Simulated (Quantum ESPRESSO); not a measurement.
Entries from a set of simulations; values are calculated unless marked as measured.

HfPbO3 (Pm-3m): modes at Γ and the response to a field. Symmetry: Pm-3m, No. 221, cubic system. The conventional cell has a = 4.071 Å, b = 4.071 Å, c = 4.071 Å, α = 90.00°, β = 90.00°, γ = 90.00°. Nearest to Hf lie 6 O at 2.04 Å. Pb has 12 O at 2.88 Å nearest. O has 2 Hf at 2.04 Å nearest. Farther neighbours and most contacts between anions are not listed. The calculation used DFT LDA, scalar-relativistic, plane waves, JTH PAW pseudopotentials in Quantum ESPRESSO 7.5, with cutoff 50 Ry, 6×6×6 k-mesh, fixed occupations, response threshold 1.00e-18, field response on, q point (0, 0, 0) in one of its runs. The space group after relaxation is Pm-3m. The volume per atom is 13.5 Å³. The gap on the k-mesh is 2.39 eV, the highest optical zone-centre mode (no LO-TO term) is 609.8 cm⁻¹ and the lowest optical zone-centre mode is -121.6 cm⁻¹. The highest mode moved by the LO-TO term (probably not converged in the k mesh) is 715.8 cm⁻¹ and the mean high-frequency dielectric constant (probably not converged in the k mesh) is 6.76. The largest Born charge in size (third of the trace) (probably not converged in the k mesh) is 5.67 e. For “imaginary optical modes at the zone centre (no q mesh in this session)” the answer is yes. At the LDA level the optical modes of HfPbO3 (Pm-3m) at the zone centre (no LO-TO term) run from 122i to 610 cm⁻¹, so the structure is a saddle point, with 3 modes beyond 10i cm⁻¹ there. Along the directions run, the highest mode that the macroscopic field moves lies at 716 cm⁻¹. The field response is not converged in its k mesh. ε∞, the Born charges and what follows from them are probably not converged in the k mesh. These are harmonic frequencies at zero temperature: anharmonic shifts and linewidths and thermal expansion are left out. Spin-orbit coupling is left out, which can matter for the heavy elements here. The structure comes from a database and need not be the phase that is stable at ambient conditions.

Wall times in the study that this comes from, which may hold more runs than are used here (LDA, HfPbO3, 5 atoms), on shared hosts:

| program | run | k-mesh | cutoff | hardware | runs | wall time |
| --- | --- | --- | --- | --- | --- | --- |
| Quantum ESPRESSO's pw.x | SCF | 4×4×4 | 50 Ry | 4 MPI ranks of Arm Neoverse V1 | 1 | 7.3 s |
| Quantum ESPRESSO's pw.x | cell relaxation | 6×6×6 | 60 Ry | 4 MPI ranks of Arm Neoverse V1 | 2 | 53 to 92 s each |
| Quantum ESPRESSO's pw.x | SCF | 6×6×6 | 50 Ry | 4 MPI ranks of Arm Neoverse V1 | 1 | 15 s |
| Quantum ESPRESSO's ph.x | phonons by linear response | 6×6×6 | 50 Ry | 4 MPI ranks of Arm Neoverse V1 | 1 | 11 min |
| Quantum ESPRESSO's dynmat.x | zone-centre modes, IR and Raman | 6×6×6 | 50 Ry | 1 thread of Arm Neoverse V1 | 3 | 0.45 s each |
| Quantum ESPRESSO's dynmat.x | zone-centre modes, IR and Raman (altered settings) | 6×6×6 | 50 Ry | 1 thread of Arm Neoverse V1 | 1 | 0.45 s |

Each time is that of one step. Some steps read the files of earlier runs, which need not all be listed here.

[Hosts, paths, dates, database ids (printed as entryN), source tags and the programs' standing remarks are cut or masked in the printed files.]
